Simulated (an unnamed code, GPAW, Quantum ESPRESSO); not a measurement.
# Monolayer MgCl2: surface electronic structure, part 2 of 9

Aim: the bands that angle-resolved photoemission would see on monolayer MgCl2, and the vacuum level.

unnamed code, Quantum ESPRESSO 7.5 and GPAW 26.7.0; DFT, LDA, plane-wave PAW, default files, scalar-relativistic (the session's first sound run).

So far, gap on the k-mesh (eV): step 2 (the crystal that the slab is cut from) 4.51.

## Step 4: Layer-resolved bands, DOS and potential

The main run: bands along the zone's path, the projected DOS and the planar potential.

The input, input.yaml:

```yaml
crystal:
  lattice:
    - [3.933483, 0.0, 0.0]
    - [0.0, 3.933483, 0.0]
    - [0.0, 0.0, 17.6619429046]
  atoms:
    - { symbol: Cl, position: [0.0, 0.5, 0.5712900774] }
    - { symbol: Mg, position: [0.5, 0.5, 0.5] }
    - { symbol: Cl, position: [0.5, 0.0, 0.4287099226] }
kpoints:
  mp_grid: { grid: [8, 8, 1] }
scf:
  occupations: { method: fermi_dirac, width: 0.02 }
  n_extra_bands: 8
hamiltonian:
  xc: lda
  pseudopotentials: { kind: paw }
output:
  forces: true
  write_potential: true
  volumetric_format: []
  efg: { contact_densities: true }
  dos:
    projected: true
    de: 0.05
    e_range: [-30, 12]
    method: { smearing: { sigma: 0.12, scheme: gaussian } }
  eigenstates:
    kpoints:
      - [0.5, 0.5, 0.0]
      - [0.475, 0.475, 0.0]
      - [0.45, 0.45, 0.0]
      - [0.425, 0.425, 0.0]
      - [0.4, 0.4, 0.0]
      - [0.375, 0.375, 0.0]
      # [... 40 more points ...]
      - [0.5, 0.42857143, 0.0]
      - [0.5, 0.46428571, 0.0]
    e_range: [-8.0, 6.0]
    unfold:
      supercell_matrix: [[1, 0, 0], [0, 1, 0], [0, 0, 1]]
      layers:
        axis: 3
        edges: [0.202234, 0.446532, 0.466029, 0.533971, 0.553468, 0.797766]
```

Run with:

```
> dft run input.yaml --threads 4 --pin off --max-ram 12288MiB --backend cpu --events-out ev --progress --plain --runs-dir out
```

Numbers of over 12 decimals in the logs are rounded to 6 here.

The program printed:

```text
[...]
Crystal: 3 atoms, lattice volume = 273.271 Å³
Basis set: ecut = 420 eV, 5379 PW (Γ)
Bands: 20, of which v1, the nominal top of the filled ones, is band 12 counted from 1 (11 counted from 0)
Symmetry: 8 space group operations
[...]
k-points: 15 of 64
[...]
SCF iter   1: F=—  HF=-3994.818190 eV  |F-HF|=—  |Δ(HF+E_count)|=         —  Δρ=3.22e-3  dr2=2.31e-2  ethr=1.77e-3  ⟨swp⟩=8.3  Hψ=1982  notcnv=0
[...]
SCF iter   6: F=-3994.809566 eV  HF=-3994.809566 eV  |F-HF|=8.40e-9  |Δ(HF+E_count)|=   3.42e-7  Δρ=3.00e-6  dr2=2.36e-8  ethr=4.17e-10  ⟨swp⟩=17.7  Hψ=2403  notcnv=0
SCF 1 converged in 6 iterations: F = -3994.809566 eV  dr2 = 2.36e-8
[...]
SCF converged after 6 iterations
Free energy (F): -3994.809566 eV
[...]
Internal energy: -3994.809566 eV  (E = F + TS)
E sigma→0 (E₀):  -3994.809566 eV
Fermi energy:    -3.132586 eV
[...]
--- Forces (eV/Å), atoms counted from 1 ---
  atom   1  Cl     0.00000000     0.00000000     0.04767569
  atom   2  Mg     0.00000000     0.00000000     0.00000000
  atom   3  Cl    -0.00000000     0.00000000    -0.04767569
  max |Σ_I F_I| component: 9.09e-28 eV/Å
[...]
atom   1  Cl V_zz =    +8.317436   η = 0.7569   by run symmetry: allowed
            electrostatic potential = -1765.760018 V   contact ρ = 23903.855677 e/Å³
  atom   2  Mg V_zz =    +0.893658   η = 0.0000   by run symmetry: allowed
            electrostatic potential = -1089.642162 V   contact ρ = 7714.305575 e/Å³
  atom   3  Cl V_zz =    +8.317436   η = 0.7569   by run symmetry: allowed
            electrostatic potential = -1765.760018 V   contact ρ = 23903.855677 e/Å³
--- Band table (eV; the first three rows and the last of 15) ---
  k-point 0: bands = [... 8 lower, -7.1115, -6.3721, -5.8066, -5.8066, -0.5603, 0.5634, 2.2319, 2.2571, ... 4 higher]
  k-point 1: bands = [... 8 lower, -7.0881, -6.3656, -5.9056, -5.7968, -0.2603, 0.7895, 2.3462, 2.4075, ... 4 higher]
  k-point 2: bands = [... 8 lower, -7.0300, -6.4749, -6.0172, -5.7738, 0.3555, 1.3821, 2.6582, 2.8220, ... 4 higher]
  k-point 14: bands = [... 8 lower, -7.1158, -6.6421, -6.6421, -6.1284, 1.2219, 1.2219, 2.7838, 3.9465, ... 4 higher]
```

The job ended after 5.2 s (4 threads of Intel Xeon Platinum 8488C (Sapphire Rapids), shared host; peak memory 0.58 GiB; 19 s of CPU time).

This step gave:

- free energy: -3994.8096 eV
- Fermi energy: -3.133 eV
- share of occupied states in no projected shell: 0.0087 of the occupied states in the window
- upper vacuum level less the lowest empty level (Kohn–Sham affinity): 3.029 eV

A(k,E), total over k along the path and E. Zero: valence-band maximum.

Ten even steps from '_' (0.03 eV⁻¹) to '@' (2.69 eV⁻¹), each cell a mean:
```
::::==****==--==::......::......::----..____..--++####++--::
####++::..::--------::......::----::::--------::__..::++####
..____________::--::--======--::------......______________..
________________..----::....--==::__________________________
____________________::--==--::______________________________
____________________________________________________________
____________________________________________________________
____________________________________________________________
____________________________________________________________
____________________________________________________________
____________________________________________________________
____________________________________________________________
________..........::::::::::::::::::::::::::........________
======++++++**##%%@@@@@@@@@@@@@@%%%%%%##########**++++======
@@@@@@@@@@@@%%%%##****************############%%%%@@@@@@@@@@
%%%%%%######**####%%@@@@@@@@@@%%%%%%####****############%%%%
++++++++++++****####**++++++****++==----==========++++++++++
::::::--======--......______....::====----::::------::::::::
==----::....________________________..::::::::::::::------==
____________________________________________________________
____________________________________________________________
____________________________________________________________
```
Columns: k along the path (Å⁻¹) from 0 to 2.73; rows upwards: E (eV) from -5.09 to 7.70.

A(k,E), top over k along the path and E. Zero: valence-band maximum.

Ten even steps from '_' (0.01 eV⁻¹) to '@' (1.00 eV⁻¹), each cell a mean:
```
..::--++++----==::..............::++==..______..--++++--::..
**++==::....--------::......::==++::..____....______::==++**
______________::--::----====--::....________________________
________________..--::......::::..__________________________
____________________..------..______________________________
____________________________________________________________
____________________________________________________________
____________________________________________________________
____________________________________________________________
____________________________________________________________
____________________________________________________________
____________________________________________________________
________............::::::::::::::::--------::::....________
========++++++**%%%%@@%%%%%%@@@@@@@@@@@@@@@@@@@@%%**++++====
%%######%%%%####**++++++++++====--------======++##%%%%%%%%%%
####******++++++**##%%%%%%%%##++==----::::::::::--==++****##
============++++**++++======++**++--::::::::::::::::--======
....::::------::....________....--++++====----------::::....
----::::..__________________________..----====--------------
____________________________________________________________
____________________________________________________________
____________________________________________________________
```
Columns: k along the path (Å⁻¹) from 0 to 2.73; rows upwards: E (eV) from -5.09 to 7.70.

A(k,E), middle over k along the path and E. Zero: valence-band maximum.

Ten even steps from '_' (0.005 eV⁻¹) to '@' (0.605 eV⁻¹), each cell a mean:
```
::--==****==::::..______________..::::______..==++####++--::
##**++::....--::::::..______..::::....----====::__..::++**##
..____________::--....::::::::..::--::......______________..
________________..::::......::--::__________________________
____________________..::--::..______________________________
____________________________________________________________
____________________________________________________________
____________________________________________________________
____________________________________________________________
____________________________________________________________
____________________________________________________________
____________________________________________________________
____________________........................________________
::::::::::------================================----::::::::
@@@@@@%%####**++++++++++++++++++++++++**********##%%%%@@@@@@
********************########********++++====++++++**********
::::::------==++****************==--------------------::::::
......::------::......______....::----::::::::::::::::......
----::::..__________________________....::::::::::::::::----
____________________________________________________________
____________________________________________________________
____________________________________________________________
```
Columns: k along the path (Å⁻¹) from 0 to 2.73; rows upwards: E (eV) from -5.09 to 7.70.

Peaks of A(k,E) at the labelled points: for each region the eleven nearest the zero at most, each over 6 % of that point's highest, and the highest may be left out; weight and spread sum the levels within three half widths or 0.3 eV, so near peaks share levels. Peaks of the spectral function, the first 40 of 49 rows:

```
point  weight on  E (eV)  A (1/eV)  weight near the peak  rms spread of levels (eV)
    M      total   -2.99     1.696                     1                          0
    M      total   -1.75     2.146                     2                      0.204
    M      total   -1.37     2.472                     4                      0.369
    M      total   -0.91     3.724                     4                      0.349
    M      total   -0.41     2.136                     3                      0.242
    M      total    6.97     3.212                     2                          0
    M        top   -2.99     0.528                 0.309                          0
    M        top   -1.77     0.771                 0.705                      0.204
    M        top   -1.37     0.807                 1.254                      0.375
    M        top   -0.91     1.067                 1.272                      0.372
    M        top   -0.41     0.778                 0.941                      0.253
    M        top    6.97     0.948                 0.591                          0
    M     middle   -2.99       0.3                 0.178                          0
    M     middle   -0.91     0.965                 0.782                      0.245
    M     middle    6.97     0.689                 0.426                          0
    Γ      total   -1.71     2.379                     3                      0.189
    Γ      total   -1.37     3.687                     3                      0.189
    Γ      total   -0.63     2.215                     3                      0.267
    Γ      total   -0.07     3.463                     3                      0.267
    Γ      total    5.19     1.671                     1                          0
    Γ      total    6.31     1.704                     1                          0
    Γ        top   -1.37      1.23                 0.955                      0.181
    Γ        top   -0.61     0.665                 1.029                      0.251
    Γ        top   -0.07     1.277                 1.029                      0.251
    Γ        top    5.19     0.519                 0.309                          0
    Γ        top    6.31     0.599                 0.355                          0
    Γ     middle   -1.75     0.604                 0.574                      0.199
    Γ     middle   -1.39     0.547                 0.574                      0.199
    Γ     middle   -0.63     0.476                 0.412                      0.275
    Γ     middle   -0.07     0.313                 0.412                      0.275
    Γ     middle    5.19     0.299                 0.182                          0
    Γ     middle    6.31      0.21                 0.123                          0
    X      total   -2.83     1.698                     1                          0
    X      total   -1.69     1.994                     2                      0.249
    X      total   -1.19     2.241                     3                      0.385
    X      total   -0.75     2.413                     3                      0.333
    X      total   -0.39     2.429                     3                      0.309
    X      total   -0.03     2.128                     2                      0.193
    X      total    6.77      1.62                     1                          0
    X        top   -2.83     0.922                 0.565                          0
```

The DOS has structure finer than the step of the table below, so its rows give means over 1 eV, whole bins alone (the curve runs from -14.8 to 9.84 eV). Peaks (eV: height): total -12.6: 11.7, -1.4: 7.72, -0.8: 8.80, 9.7: 7.28; Cl 3p -2.8: 2.80, -1.4: 7.55, -0.8: 8.68, -0.1: 7.10; Cl 3s -12.6: 11.4; Mg 3s -2.8: 0.561, 6.4: 0.765, 7.0: 0.907, 8.5: 0.621; Mg 3p* 7.9: 2.97, 8.5: 4.40, 9.1: 3.71, 9.7: 7.18.

* holds the states left over by the projection beside any projected weight of its own. Table of DOS by E, zero at the valence-band maximum; means over each step; values in states/eV/cell:

```csv
E (eV),total,Cl 3p,Cl 3s,Mg 3s,Mg 3p*
-14,0,0,0,0,0
-13,3.16,0.00967,2.96,0.178,2.3e-4
-12,0.844,0.00177,0.834,0.00615,7.9e-5
-11,0,0,0,0,0
-10,0,0,0,0,0
-9,0,0,0,0,0
-8,0,0,0,0,0
-7,0,0,0,0,0
-6,0,0,0,0,0
-5,0,0,0,0,0
-4,0,0,0,0,0
-3,1.21,0.984,0.0174,0.200,0.0124
-2,2.82,2.65,0.0304,0.0957,0.0479
-1,4.83,4.75,0.0101,0.00874,0.0636
0,3.13,3.11,9.8e-4,0.00125,0.0157
1,0,0,0,0,0
2,0,0,0,0,0
3,0,0,0,0,0
4,0,0,0,0,0
5,0.102,0.0107,0.0133,0.0703,0.00769
6,0.597,0.0638,0.0497,0.333,0.151
7,2.04,0.119,0.0457,0.506,1.37
8,2.77,0.0835,0.0131,0.238,2.43
9,3.40,0.0755,0.00891,0.172,3.15
```

Sums over each group's atoms; a table of it gives point samples, which can step over narrow peaks. The DOS of the group by E, zero at the valence-band maximum; values in states/eV:

| E (eV) | layer 1: Cl 3p | layer 3: Cl 3p | layer 1: Cl 3s | layer 3: Cl 3s | layer 2: Mg 3s |
| --- | --- | --- | --- | --- | --- |
| -14 | 0 | 0 | 0 | 0 | 0 |
| -13 | 0.00343 | 0.00343 | 0.716 | 0.716 | 0.231 |
| -12 | 0 | 0 | 1.7e-4 | 1.7e-4 | 0 |
| -11 | 0 | 0 | 0 | 0 | 0 |
| -10 | 0 | 0 | 0 | 0 | 0 |
| -9 | 0 | 0 | 0 | 0 | 0 |
| -8 | 0 | 0 | 0 | 0 | 0 |
| -7 | 0 | 0 | 0 | 0 | 0 |
| -6 | 0 | 0 | 0 | 0 | 0 |
| -5 | 0 | 0 | 0 | 0 | 0 |
| -4 | 0 | 0 | 0 | 0 | 0 |
| -3 | 0.450 | 0.450 | 0.00562 | 0.00562 | 0.206 |
| -2 | 0.622 | 0.622 | 0.0130 | 0.0130 | 0.0742 |
| -1 | 1.38 | 1.38 | 0.00293 | 0.00293 | 0.00305 |
| 0 | 2.08 | 2.08 | 4.9e-4 | 4.9e-4 | 8.1e-4 |
| 1 | 0 | 0 | 0 | 0 | 0 |
| 2 | 0 | 0 | 0 | 0 | 0 |
| 3 | 0 | 0 | 0 | 0 | 0 |
| 4 | 0 | 0 | 0 | 0 | 0 |
| 5 | 0.00215 | 0.00215 | 0.00321 | 0.00321 | 0.0319 |
| 6 | 0.0258 | 0.0258 | 0.0213 | 0.0213 | 0.277 |
| 7 | 0.0803 | 0.0803 | 0.0310 | 0.0310 | 0.681 |
| 8 | 0.0311 | 0.0311 | 0.00579 | 0.00579 | 0.189 |
| 9 | 0.0195 | 0.0195 | 0.00297 | 0.00297 | 0.0820 |

This run's widths, added to any smearing of the DOS itself: Gaussian 0.6 eV, Lorentzian 0.2 eV plus 0.05 an eV of depth. Intensity against binding energy, zero at the valence-band maximum; values in % of the maximum within 13 eV:

```csv
binding energy (eV),21.2 eV,40.8 eV,1486.7 eV,8047.8 eV
-1.0,3.63,1.47,1.83,0.393
-0.5,15.1,5.60,7.20,1.20
0.0,69.4,25.1,32.5,4.97
0.5,99.6,36.1,46.7,7.20
1.0,88.4,32.7,41.8,6.72
1.5,90.7,34.7,43.5,7.55
2.0,51.3,21.8,25.8,5.33
2.5,31.6,16.6,17.3,4.47
3.0,20.3,11.4,11.3,3.05
3.5,5.60,3.18,3.26,0.986
4.0,2.14,1.32,1.41,0.551
4.5,1.27,0.923,0.992,0.482
5.0,0.870,0.779,0.832,0.483
5.5,0.643,0.731,0.773,0.516
6.0,0.498,0.736,0.770,0.571
6.5,0.398,0.780,0.808,0.649
7.0,0.327,0.862,0.886,0.755
7.5,0.273,0.987,1.01,0.898
8.0,0.232,1.17,1.19,1.09
8.5,0.200,1.43,1.45,1.37
9.0,0.174,1.82,1.83,1.76
9.5,0.153,2.42,2.43,2.37
10.0,0.135,3.40,3.41,3.36
10.5,0.121,5.18,5.19,5.15
11.0,0.108,8.90,8.92,8.88
11.5,-,18.7,18.8,18.7
12.0,-,49.3,49.4,49.4
12.5,-,96.3,96.4,96.4
13.0,-,76.2,75.9,75.9
13.5,-,31.2,31.0,31.0
14.0,-,12.9,12.9,12.9
14.5,-,6.81,6.79,6.77
```

Maxima picked by a test of local sharpness, so broad peaks and shoulders can be missing; peaks within 0.45 eV of a curve's cut are left out. Valence peaks, by row:

| photon energy (eV) | binding energy (eV) | height (% of the maximum within 13 eV) | main shell | its share (%) |
| --- | --- | --- | --- | --- |
| 21.2 | 1.439 | 91.73 | Cl 3p | 99.95 |
| 21.2 | 0.5393 | 100 | Cl 3p | 99.99 |
| 40.8 | 12.64 | 100 | Cl 3s | 97.93 |
| 40.8 | 1.489 | 34.95 | Cl 3p | 92.62 |
| 40.8 | 0.5893 | 36.35 | Cl 3p | 97.47 |
| 1487 | 12.64 | 100 | Cl 3s | 99.24 |
| 1487 | 1.439 | 43.95 | Cl 3p | 96.85 |
| 1487 | 0.5893 | 46.89 | Cl 3p | 98.94 |
| 8048 | 12.64 | 100 | Cl 3s | 99.52 |
| 8048 | 1.489 | 7.58 | Cl 3p | 81.94 |
| 8048 | 0.5893 | 7.27 | Cl 3p | 93.51 |

From the valence-band maximum. Table of planar mean, electrostatic potential by z:

```
z (Å)  planar mean, electrostatic potential (eV)
  0.0                                       8.21
  0.5                                       8.21
  1.0                                       8.21
  1.5                                       8.21
  2.0                                       8.21
  2.5                                       8.21
  3.0                                       8.21
  3.5                                       8.21
  4.0                                       8.21
  4.5                                       8.21
  5.0                                       8.21
  5.5                                       8.18
  6.0                                       8.06
  6.5                                       7.36
  7.0                                       3.73
  7.5                                     -0.683
  8.0                                     -0.314
  8.5                                     -0.691
  9.0                                      -1.70
  9.5                                      0.218
 10.0                                      -1.06
 10.5                                       1.93
 11.0                                       6.72
 11.5                                       7.95
 12.0                                       8.16
 12.5                                       8.20
 13.0                                       8.21
 13.5                                       8.21
 14.0                                       8.21
 14.5                                       8.21
 15.0                                       8.21
 15.5                                       8.21
 16.0                                       8.21
 16.5                                       8.21
 17.0                                       8.21
 17.5                                       8.21
```

(Continued in part 3 of 9.)

[Logs are printed without paths, hosts, clocks, repeated set-up lines and the standing remarks that a program may print on its own settings, such as how far it seeks lower states.]

[Hosts, paths, dates, database ids (printed as entryN), source tags and the programs' standing remarks are cut or masked in the printed files.]

[Maps of the electrostatic potential energy from the unnamed code leave out the sawtooth potential of an applied field or a dipole correction, so their vacuum need not be flat; work functions include it.]
